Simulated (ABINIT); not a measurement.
## BaHI (P4/nmm): a self-consistent loop beyond G0W0, cycle by cycle

Wanted: G0W0 and self-consistent gaps of BaHI (P4/nmm), with the cost of the cycles.

Program: ABINIT 10.8.3. Level of theory: LDA and many-body steps on it, plane waves. Results are calculated unless marked as measured.

**1. The structure**

Symmetry: P4/nmm, No. 129, tetragonal system. The conventional cell has a = 4.828 Å, b = 4.828 Å, c = 7.867 Å, α = 90.00°, β = 90.00°, γ = 90.00°. Nearest to Ba lie 4 H at 2.84 Å and 6 I at 3.56 to 4.01 Å. H has 4 Ba at 2.84 Å nearest. Nearest to I lie 4 H at 3.49 Å and 6 Ba at 3.56 to 4.01 Å. Farther neighbours and most contacts between anions are not listed.

The cell and positions come from the Crystallography Open Database and are kept as given unless a step says otherwise. Spin-orbit coupling is left out unless a step names it.

**2. Empty states on the mesh, 2×2×1 mesh, 151 bands**

This step: ABINIT 10.8.3; DFT, LDA, plane waves, norm-conserving pseudopotentials.

The sums over transitions need many empty states on a uniform mesh; this step solves for them.

run.abi

```
acell 3*1.0 Angstrom
rprim 
  4.828000000000 0.000000000000 0.000000000000
  0.000000000000 4.828000000000 0.000000000000
  0.000000000000 0.000000000000 7.867000000000
ntypat 3
znucl 56 1 53
natom 6
typat 1 1 2 2 3 3
xred 
  0.000000000000 0.500000000000 0.190000000000
  0.500000000000 0.000000000000 0.810000000000
  0.000000000000 0.000000000000 0.000000000000
  0.500000000000 0.500000000000 0.000000000000
  0.000000000000 0.500000000000 0.680000000000
  0.500000000000 0.000000000000 0.320000000000
pp_dirpath "pseudos"
pseudos "Ba.upf, H.upf, I.upf"
ecut 31
ngkpt 2 2 1
nshiftk 1
shiftk 0 0 0
kptopt 1
chksymbreak 0
iscf -2
irdden 1
istwfk *1
nband 151
nbdbuf 12
tolwfr 1e-09
nstep 60
prtvol 0
indata_prefix "in"
outdata_prefix "out"
tmpdata_prefix "tmp"
```

Command:

```
$ OMP_NUM_THREADS=1 mpirun -n 3 abinit run.abi > log
```

Numbers of over 12 decimals in the logs are rounded to 6 here.

The program printed:

```text
.Version 10.8.3 of ABINIT. v10.8.2 released Aug 2026.

 Symmetries : space group P4/n m m (#129); Bravais tP (primitive tetrag.)
[... echo of the input left out ...]
== DATASET  1 ==================================================================
-   mpi_nproc: 3, omp_nthreads: 1 (-1 if OMP is not activated)

--- !DatasetInfo
iteration_state: {dtset: 1, }
dimensions: {natom: 6, nkpt: 3, mband: 151, nsppol: 1, nspinor: 1, nspden: 1, mpw: 10257, }
cutoff_energies: {ecut:  31.0, pawecutdg:  -1.0, }
[...]
1.45478    1.47116    1.48684    1.48684    1.48764    1.50997    1.50997    1.52238
   1.52238    1.52728    1.54025    1.54031    1.54031    1.55394    1.56264    1.56264
   1.56470    1.57576    1.57576    1.57651    1.59090    1.60974    1.61618
 prteigrs : prtvol=0 or 1, do not print more k-points.

== END DATASET(S) ==============================================================
================================================================================

 -outvars: echo values of variables after computation  --------
            nband         151
             nkpt           3
          spgroup         129
 [... the other variables as echoed above ...]

 Calculation completed.
```

It took 97 s on 3 MPI ranks of Arm Neoverse N1, shared host; peak memory 0.37 GiB; 4.8 min of CPU time.

Numbers from this step:

```yaml
gap: 2.962 eV
k_of_the_valence_top: 0.5, 0, 0
k_of_the_conduction_bottom: 0, 0, 0
least_direct_gap: 3.563 eV
k_points_computed: 3
lowest_point_of_the_top_converged_band_above_the_valence_top: 38.76 eV
```

On this mesh the gap is 2.962 eV.

The density comes from a self-consistent run that is not shown.

**3. Screening, 2×2×1 mesh, 139 bands, screening to 106.1 eV**

The RPA dielectric matrix is built and inverted for each q.

This step: RPA screening on LDA, plane waves, norm-conserving pseudopotentials.

run.abi, as its differences from that of step 2:

```diff
@@ -24,10 +24,11 @@
 chksymbreak 0
-iscf -2
-irdden 1
 istwfk *1
-nband 151
-nbdbuf 12
-tolwfr 1e-09
-nstep 60
-prtvol 0
+occopt 1
+irdwfk 1
+optdriver 3
+nband 139
+ecuteps 3.9
+inclvkb 2
+awtr 1
+symchi 1
 indata_prefix "in"
```

Command:

```
$ OMP_NUM_THREADS=1 mpirun -n 4 abinit run.abi > log
```

The program printed:

```text
.Version 10.8.3 of ABINIT. v10.8.2 released Aug 2026.

 Symmetries : space group P4/n m m (#129); Bravais tP (primitive tetrag.)
[... echo of the input left out ...]
== DATASET  1 ==================================================================
-   mpi_nproc: 4, omp_nthreads: 1 (-1 if OMP is not activated)

--- !DatasetInfo
iteration_state: {dtset: 1, }
dimensions: {natom: 6, nkpt: 3, mband: 139, nsppol: 1, nspinor: 1, nspden: 1, mpw: 10257, }
cutoff_energies: {ecut:  31.0, pawecutdg:  -1.0, }
electrons: {nelect:   3.60000000E+01, charge:   0.00000000E+00, occopt:   1.00000000E+00, tsmear:   1.00000000E-02, }

 SCREENING: Calculation of the susceptibility and dielectric matrices

 Based on a program developped by R.W. Godby, V. Olevano, G. Onida, and L. Reining.
 Incorporated in ABINIT by V. Olevano, G.-M. Rignanese, and M. Torrent.
.Using double precision arithmetic ; gwpc =  8

[... cell and pseudopotentials left out ...]
--------------------------------------------------------------------------------

 ==== K-mesh for the wavefunctions ====
 Number of points in the irreducible wedge :     3
[... list of points left out ...]
 Together with 16 symmetry operations and time-reversal symmetry
 yields     4 points in the full Brillouin Zone.

 ==== Q-mesh for the screening function ====
 Number of points in the irreducible wedge :     3
[... list of points left out ...]
 Together with 16 symmetry operations and time-reversal symmetry
 yields     4 points in the full Brillouin Zone.

 setmesh: FFT mesh size selected  =    32x   32x   54
          total number of points  =        55296

 vcoul_init : cutoff-mode = AUXILIARY_FUNCTION
 q-points for optical limit:   1
     1)      0.000010    0.000020    0.000030

- screening: taking advantage of time-reversal symmetry
- Maximum band index for partially occupied states nbvw = 18
- Remaining bands to be divided among processors   nbcw = 121
- Number of bands treated by each node ~30

 Number of electrons calculated from density =   36.0000; Expected =   36.0000
 average of density, n =  0.029091
 r_s =    2.0170
 omega_plasma =   16.4527 [eV]

 calculating chi0 at frequencies [eV] :
  1    0.000000E+00    0.000000E+00
  2    0.000000E+00    1.645268E+01

--------------------------------------------------------------------------------
  q-point number  1        q = ( 0.000000, 0.000000, 0.000000) [r.l.u.]
--------------------------------------------------------------------------------
[... chi0 elements left out ...]
 For q-point:  0.000010 0.000020 0.000030
  dielectric constant =   5.0053
  dielectric constant without local fields =   5.8862

  Average fulfillment of the sum rule on Im[epsilon] for q-point    1 :     85.29  [%]
[... wings left out ...]
  q-point number  2        q = ( 0.500000, 0.000000, 0.000000) [r.l.u.]
--------------------------------------------------------------------------------
[... chi0 elements left out ...]
  Average fulfillment of the sum rule on Im[epsilon] for q-point    2 :     89.75  [%]

 [... 1 further q-points ...]
```

Elapsed: 36 s, on 4 MPI ranks; peak memory 1.1 GiB; 2.4 min of CPU time.

Numbers from this step:

```yaml
eps_infinity_with_local_fields_on_this_mesh_along_the_program_s_q_direction: 5.005
the_same_without_local_fields: 5.886
plasma_frequency: 16.45 eV
plane_waves_in_the_screening_matrix: 461
```

Local fields lower ε∞ by 15 %. On a Γ-centred mesh this coarse the value itself is usually too large, while a short band sum pulls it down.

**4. G0W0**

The self-energy is evaluated for the states that the input lists, and the levels follow from it, in one-shot runs by the linearised quasiparticle equation.

This step: G0W0 on LDA, plane waves, norm-conserving pseudopotentials.

run.abi, as its differences from that of step 3:

```diff
@@ -27,8 +27,17 @@
 irdwfk 1
-optdriver 3
+optdriver 4
 nband 139
+gwcalctyp 0
+ecutsigx 31
+symsigma 1
+nkptgw 2
+kptgw 
+  0.5000000000 0.0000000000 0.0000000000
+  0.0000000000 0.0000000000 0.0000000000
+bdgw 
+  17 20
+  17 21
 ecuteps 3.9
-inclvkb 2
-awtr 1
-symchi 1
+irdscr 1
+ppmodel 1
 indata_prefix "in"
```

The program printed:

```text
.Version 10.8.3 of ABINIT. v10.8.2 released Aug 2026.

 Symmetries : space group P4/n m m (#129); Bravais tP (primitive tetrag.)
[... echo of the input left out ...]
== DATASET  1 ==================================================================
-   mpi_nproc: 4, omp_nthreads: 1 (-1 if OMP is not activated)

--- !DatasetInfo
iteration_state: {dtset: 1, }
dimensions: {natom: 6, nkpt: 3, mband: 139, nsppol: 1, nspinor: 1, nspden: 1, mpw: 10257, }
cutoff_energies: {ecut:  31.0, pawecutdg:  -1.0, }
electrons: {nelect:   3.60000000E+01, charge:   0.00000000E+00, occopt:   1.00000000E+00, tsmear:   1.00000000E-02, }

 SIGMA: Calculation of the GW corrections

 Based on a program developped by R.W. Godby, V. Olevano, G. Onida, and L. Reining.
 Incorporated in ABINIT by V. Olevano, G.-M. Rignanese, and M. Torrent.
.Using double precision arithmetic ; gwpc =  8

[... cell and pseudopotentials left out ...]
--------------------------------------------------------------------------------

 ==== K-mesh for the wavefunctions ====
 Number of points in the irreducible wedge :     3
[... list of points left out ...]
 Together with 16 symmetry operations and time-reversal symmetry
 yields     4 points in the full Brillouin Zone.

 ==== Q-mesh for screening function ====
 Number of points in the irreducible wedge :     3
[... list of points left out ...]
 Together with 16 symmetry operations and time-reversal symmetry
 yields     4 points in the full Brillouin Zone.

 vcoul_init : cutoff-mode = AUXILIARY_FUNCTION
 q-points for optical limit:   1
     1)      0.000010    0.000020    0.000030
 setmesh: FFT mesh size selected  =    48x   48x   75
          total number of points  =       172800

 Number of electrons calculated from density =   36.0000; Expected =   36.0000
 average of density, n =  0.029091
 r_s =    2.0170
 omega_plasma =   16.4527 [eV]

 === KS Band Gaps ===
  >>>> For spin  1
   Minimum direct gap =   3.5628 [eV], located at k-point      :   0.0000  0.0000  0.0000
   Fundamental gap    =   2.9617 [eV], Top of valence bands at :   0.5000  0.0000  0.0000
                                       Bottom of conduction at :   0.0000  0.0000  0.0000
 SIGMA fundamental parameters:
 PLASMON POLE MODEL  1
 number of plane-waves for SigmaX                10257
 number of plane-waves for SigmaC and W            461
 number of plane-waves for wavefunctions         10257
 number of bands                                   139
 number of independent spin polarizations            1
 number of spinorial components                      1
 number of k-points in IBZ                           3
 number of q-points in IBZ                           3
 number of symmetry operations                      16
 number of k-points in BZ                            4
 number of q-points in BZ                            4
 number of frequencies for dSigma/dE                 9
 frequency step for dSigma/dE [eV]                0.25
 number of omega for Sigma on real axis              0
 max omega for Sigma on real axis  [eV]           0.00
 zcut for avoiding poles [eV]                     0.10

 EPSILON^-1 parameters (SCR file):
 dimension of the eps^-1 matrix on file            461
 dimension of the eps^-1 matrix used               461
 number of plane-waves for wavefunctions         10257
 number of bands                                   139
 number of q-points in IBZ                           3
 number of frequencies                               2
 number of real frequencies                          1
 number of imag frequencies                          1

 matrix elements of self-energy operator (all in [eV])

 Perturbative Calculation

--- !SelfEnergy_ee
iteration_state: {dtset: 1, }
kpoint     : [   0.500,    0.000,    0.000, ]
spin       : 1
KS_gap     :    3.743
QP_gap     :    5.321
Delta_QP_KS:    1.578
data: !SigmaeeData |
     Band     E0 <VxcDFT>   SigX SigC(E0)      Z dSigC/dE  Sig(E)    E-E0       E
       17   2.578 -10.660 -13.525   2.106   0.775  -0.290 -11.248  -0.588   1.990
       18   2.578 -10.660 -13.525   2.106   0.775  -0.290 -11.248  -0.588   1.990
       19   6.321  -8.821  -3.983  -3.617   0.811  -0.233  -7.831   0.990   7.311
       20   6.321  -8.821  -3.983  -3.617   0.811  -0.233  -7.831   0.990   7.311

--- !SelfEnergy_ee
iteration_state: {dtset: 1, }
kpoint     : [   0.000,    0.000,    0.000, ]
spin       : 1
KS_gap     :    3.563
QP_gap     :    5.037
Delta_QP_KS:    1.474
data: !SigmaeeData |
     Band     E0 <VxcDFT>   SigX SigC(E0)      Z dSigC/dE  Sig(E)    E-E0       E
       17   1.870  -9.738 -12.577   2.102   0.764  -0.309 -10.301  -0.563   1.306
       18   1.977  -9.936 -12.718   2.043   0.775  -0.290 -10.509  -0.573   1.404
       19   5.540  -8.655  -4.139  -3.410   0.815  -0.227  -7.754   0.901   6.441
       20   6.384  -9.014  -4.318  -3.508   0.811  -0.232  -8.050   0.964   7.348
       21   6.384  -9.014  -4.318  -3.508   0.811  -0.232  -8.050   0.964   7.348

== END DATASET(S) ==============================================================
================================================================================

 -outvars: echo values of variables after computation  --------
           etotal      0.0000000000E+00
            nband         139
             nkpt           3
          spgroup         129
 [... the other variables as echoed above ...]

 Calculation completed.
```

It took 25 s on 4 MPI ranks; peak memory 1 GiB; 98 s of CPU time.

This step gave:

- G0W0 gap on the points computed: 4.451 eV
- starting gap on the mesh: 2.962 eV
- k of the valence top: 0.5, 0, 0
- k of the conduction bottom: 0, 0, 0
- Z at the valence top: 0.775
- Z at the conduction bottom: 0.815
- least direct G0W0 gap on the computed points: 5.037 eV

The gap on the mesh goes from 2.96 eV to 4.45 eV, a correction of +1.49 eV.

**5. evGW0, cycle 1**

This step: evGW0 on LDA, plane waves, norm-conserving pseudopotentials.

run.abi, as its differences from that of step 4:

```diff
@@ -29,12 +29,14 @@
 nband 139
-gwcalctyp 0
+gwcalctyp 10
 ecutsigx 31
 symsigma 1
-nkptgw 2
+nkptgw 3
 kptgw 
+  0.0000000000 0.0000000000 0.0000000000
   0.5000000000 0.0000000000 0.0000000000
-  0.0000000000 0.0000000000 0.0000000000
+  0.5000000000 0.5000000000 0.0000000000
 bdgw 
-  17 20
-  17 21
+  11 22
+  11 22
+  11 22
 ecuteps 3.9
```

The program printed:

```text
.Version 10.8.3 of ABINIT. v10.8.2 released Aug 2026.

 Symmetries : space group P4/n m m (#129); Bravais tP (primitive tetrag.)
[... echo of the input left out ...]
== DATASET  1 ==================================================================
-   mpi_nproc: 4, omp_nthreads: 1 (-1 if OMP is not activated)

--- !DatasetInfo
iteration_state: {dtset: 1, }
dimensions: {natom: 6, nkpt: 3, mband: 139, nsppol: 1, nspinor: 1, nspden: 1, mpw: 10257, }
cutoff_energies: {ecut:  31.0, pawecutdg:  -1.0, }
electrons: {nelect:   3.60000000E+01, charge:   0.00000000E+00, occopt:   1.00000000E+00, tsmear:   1.00000000E-02, }

 SIGMA: Calculation of the GW corrections

 Based on a program developped by R.W. Godby, V. Olevano, G. Onida, and L. Reining.
 Incorporated in ABINIT by V. Olevano, G.-M. Rignanese, and M. Torrent.
.Using double precision arithmetic ; gwpc =  8

[... cell and pseudopotentials left out ...]
--------------------------------------------------------------------------------

 ==== K-mesh for the wavefunctions ====
 Number of points in the irreducible wedge :     3
[... list of points left out ...]
 Together with 16 symmetry operations and time-reversal symmetry
 yields     4 points in the full Brillouin Zone.

 ==== Q-mesh for screening function ====
 Number of points in the irreducible wedge :     3
[... list of points left out ...]
 Together with 16 symmetry operations and time-reversal symmetry
 yields     4 points in the full Brillouin Zone.

 vcoul_init : cutoff-mode = AUXILIARY_FUNCTION
 q-points for optical limit:   1
     1)      0.000010    0.000020    0.000030
 setmesh: FFT mesh size selected  =    48x   48x   75
          total number of points  =       172800

 Number of electrons calculated from density =   36.0000; Expected =   36.0000
[...]
--- !SelfEnergy_ee
iteration_state: {dtset: 1, }
kpoint     : [   0.500,    0.000,    0.000, ]
spin       : 1
KS_gap     :    3.743
QP_gap     :    5.321
Delta_QP_KS:    1.578
data: !SigmaeeData |
     Band     E_DFT   <VxcDFT>   E(N-1)  <Hhartree>   SigX  SigC[E(N-1)]    Z     dSigC/dE  Sig[E(N)]  DeltaE  E(N)_pert E(N)_diago
[...]
--- !SelfEnergy_ee
iteration_state: {dtset: 1, }
kpoint     : [   0.500,    0.500,    0.000, ]
spin       : 1
KS_gap     :    4.144
QP_gap     :    5.714
Delta_QP_KS:    1.570
data: !SigmaeeData |
     Band     E_DFT   <VxcDFT>   E(N-1)  <Hhartree>   SigX  SigC[E(N-1)]    Z     dSigC/dE  Sig[E(N)]  DeltaE  E(N)_pert E(N)_diago
[...]
21     8.089   -10.064     8.089    18.153    -4.731    -3.793     0.809    -0.236    -8.817     1.247     9.336     9.630
       22     8.089   -10.064     8.089    18.153    -4.731    -3.793     0.809    -0.236    -8.817     1.247     9.336     9.630

 New Fermi energy :        1.555435E-01 Ha ,    4.232553E+00 eV

 === QP Band Gaps ===
  >>>> For spin  1
   Minimum direct gap =   5.4080 [eV], located at k-point      :   0.0000  0.0000  0.0000
   Fundamental gap    =   4.8264 [eV], Top of valence bands at :   0.5000  0.0000  0.0000
                                       Bottom of conduction at :   0.0000  0.0000  0.0000

 writing QP data on file : out_QPS

 Convergence of QP corrections
 >>>>> For spin  1 <<<<<
.  kptgw no:  1; Maximum DeltaE = (  -0.701   0.000) for band index: 12
.  kptgw no:  2; Maximum DeltaE = (  -0.741  -0.000) for band index: 11
.  kptgw no:  3; Maximum DeltaE = (  -0.757   0.000) for band index: 12

== END DATASET(S) ==============================================================
================================================================================

 -outvars: echo values of variables after computation  --------
           etotal      0.0000000000E+00
            nband         139
             nkpt           3
          spgroup         129
 [... the other variables as echoed above ...]

 Calculation completed.
```

Wall time 82 s (4 MPI ranks); peak memory 1.3 GiB.

This step gave:

| Property | Result |
| --- | --- |
| quasiparticle gap on the points computed | 4.827 eV |
| gap of the density functional on the mesh | 2.962 eV |
| k of the valence top | 0.5, 0, 0 |
| k of the conduction bottom | 0, 0, 0 |
| Z at the valence top | 0.775 |
| Z at the conduction bottom | 0.815 |
| least direct quasiparticle gap on the computed points | 5.408 eV |

Against G0W0 in ABINIT (2×2×1 mesh, 139 bands, screening to 106.1 eV, Godby-Needs plasmon pole), the gap moves by +0.376 eV. This first cycle still uses the starting levels; it takes the full correction, at all points of the mesh, and its linearised value is 4.451 eV.

**6. evGW0, cycle 2**

The corrected levels of the last cycle go back in.

run.abi, as its differences from that of step 5:

```diff
@@ -44,2 +44,3 @@
 ppmodel 1
+irdqps 1
 indata_prefix "in"
```

The program printed:

```text
.Version 10.8.3 of ABINIT. v10.8.2 released Aug 2026.

 Symmetries : space group P4/n m m (#129); Bravais tP (primitive tetrag.)
[... echo of the input left out ...]
== DATASET  1 ==================================================================
-   mpi_nproc: 4, omp_nthreads: 1 (-1 if OMP is not activated)

--- !DatasetInfo
iteration_state: {dtset: 1, }
dimensions: {natom: 6, nkpt: 3, mband: 139, nsppol: 1, nspinor: 1, nspden: 1, mpw: 10257, }
cutoff_energies: {ecut:  31.0, pawecutdg:  -1.0, }
[...]
Convergence of QP corrections
 >>>>> For spin  1 <<<<<
.  kptgw no:  1; Maximum DeltaE = (   0.000   0.000) for band index:  9
.  kptgw no:  2; Maximum DeltaE = (   0.059  -0.000) for band index: 11
.  kptgw no:  3; Maximum DeltaE = (   0.058  -0.000) for band index: 12

== END DATASET(S) ==============================================================
================================================================================

 -outvars: echo values of variables after computation  --------
           etotal      0.0000000000E+00
            nband         139
             nkpt           3
          spgroup         129
 [... the other variables as echoed above ...]

 Calculation completed.
```

Wall time 82 s (4 MPI ranks); peak memory 1.3 GiB.

Numbers from this step:

| Quantity | Value |
| --- | --- |
| quasiparticle gap on the points computed | 4.638 eV |
| gap of the density functional on the mesh | 2.962 eV |
| k of the valence top | 0.5, 0, 0 |
| k of the conduction bottom | 0, 0, 0 |
| least direct quasiparticle gap on the computed points | 5.219 eV |

Against the cycle before, the gap moves by −0.189 eV.

(Continued in part 2 of 3.)

[Paths, hosts, dates, memory and timing lines, banners, echoed tables and standing remarks are left out of the program output.]

[Logs are printed without paths, hosts, clocks, repeated set-up lines and the standing remarks that a program may print on its own settings, such as how far it seeks lower states.]

[Runs of the session that timed out or met a known fault of the program may be left out.]

[Hosts, paths, dates, database ids (printed as entryN), source tags and the programs' standing remarks are cut or masked in the printed files.]

[G0W0 gaps are taken among the corrected bands and points alone; a level outside them can change the order at an edge.]

[Where the unnamed code stands beside ABINIT at settings called matched, ABINIT's density can come from a denser mesh and the files from another edition; pairs whose starting gaps differed by over 0.03 eV were left out, so agreement reads better than it is.]
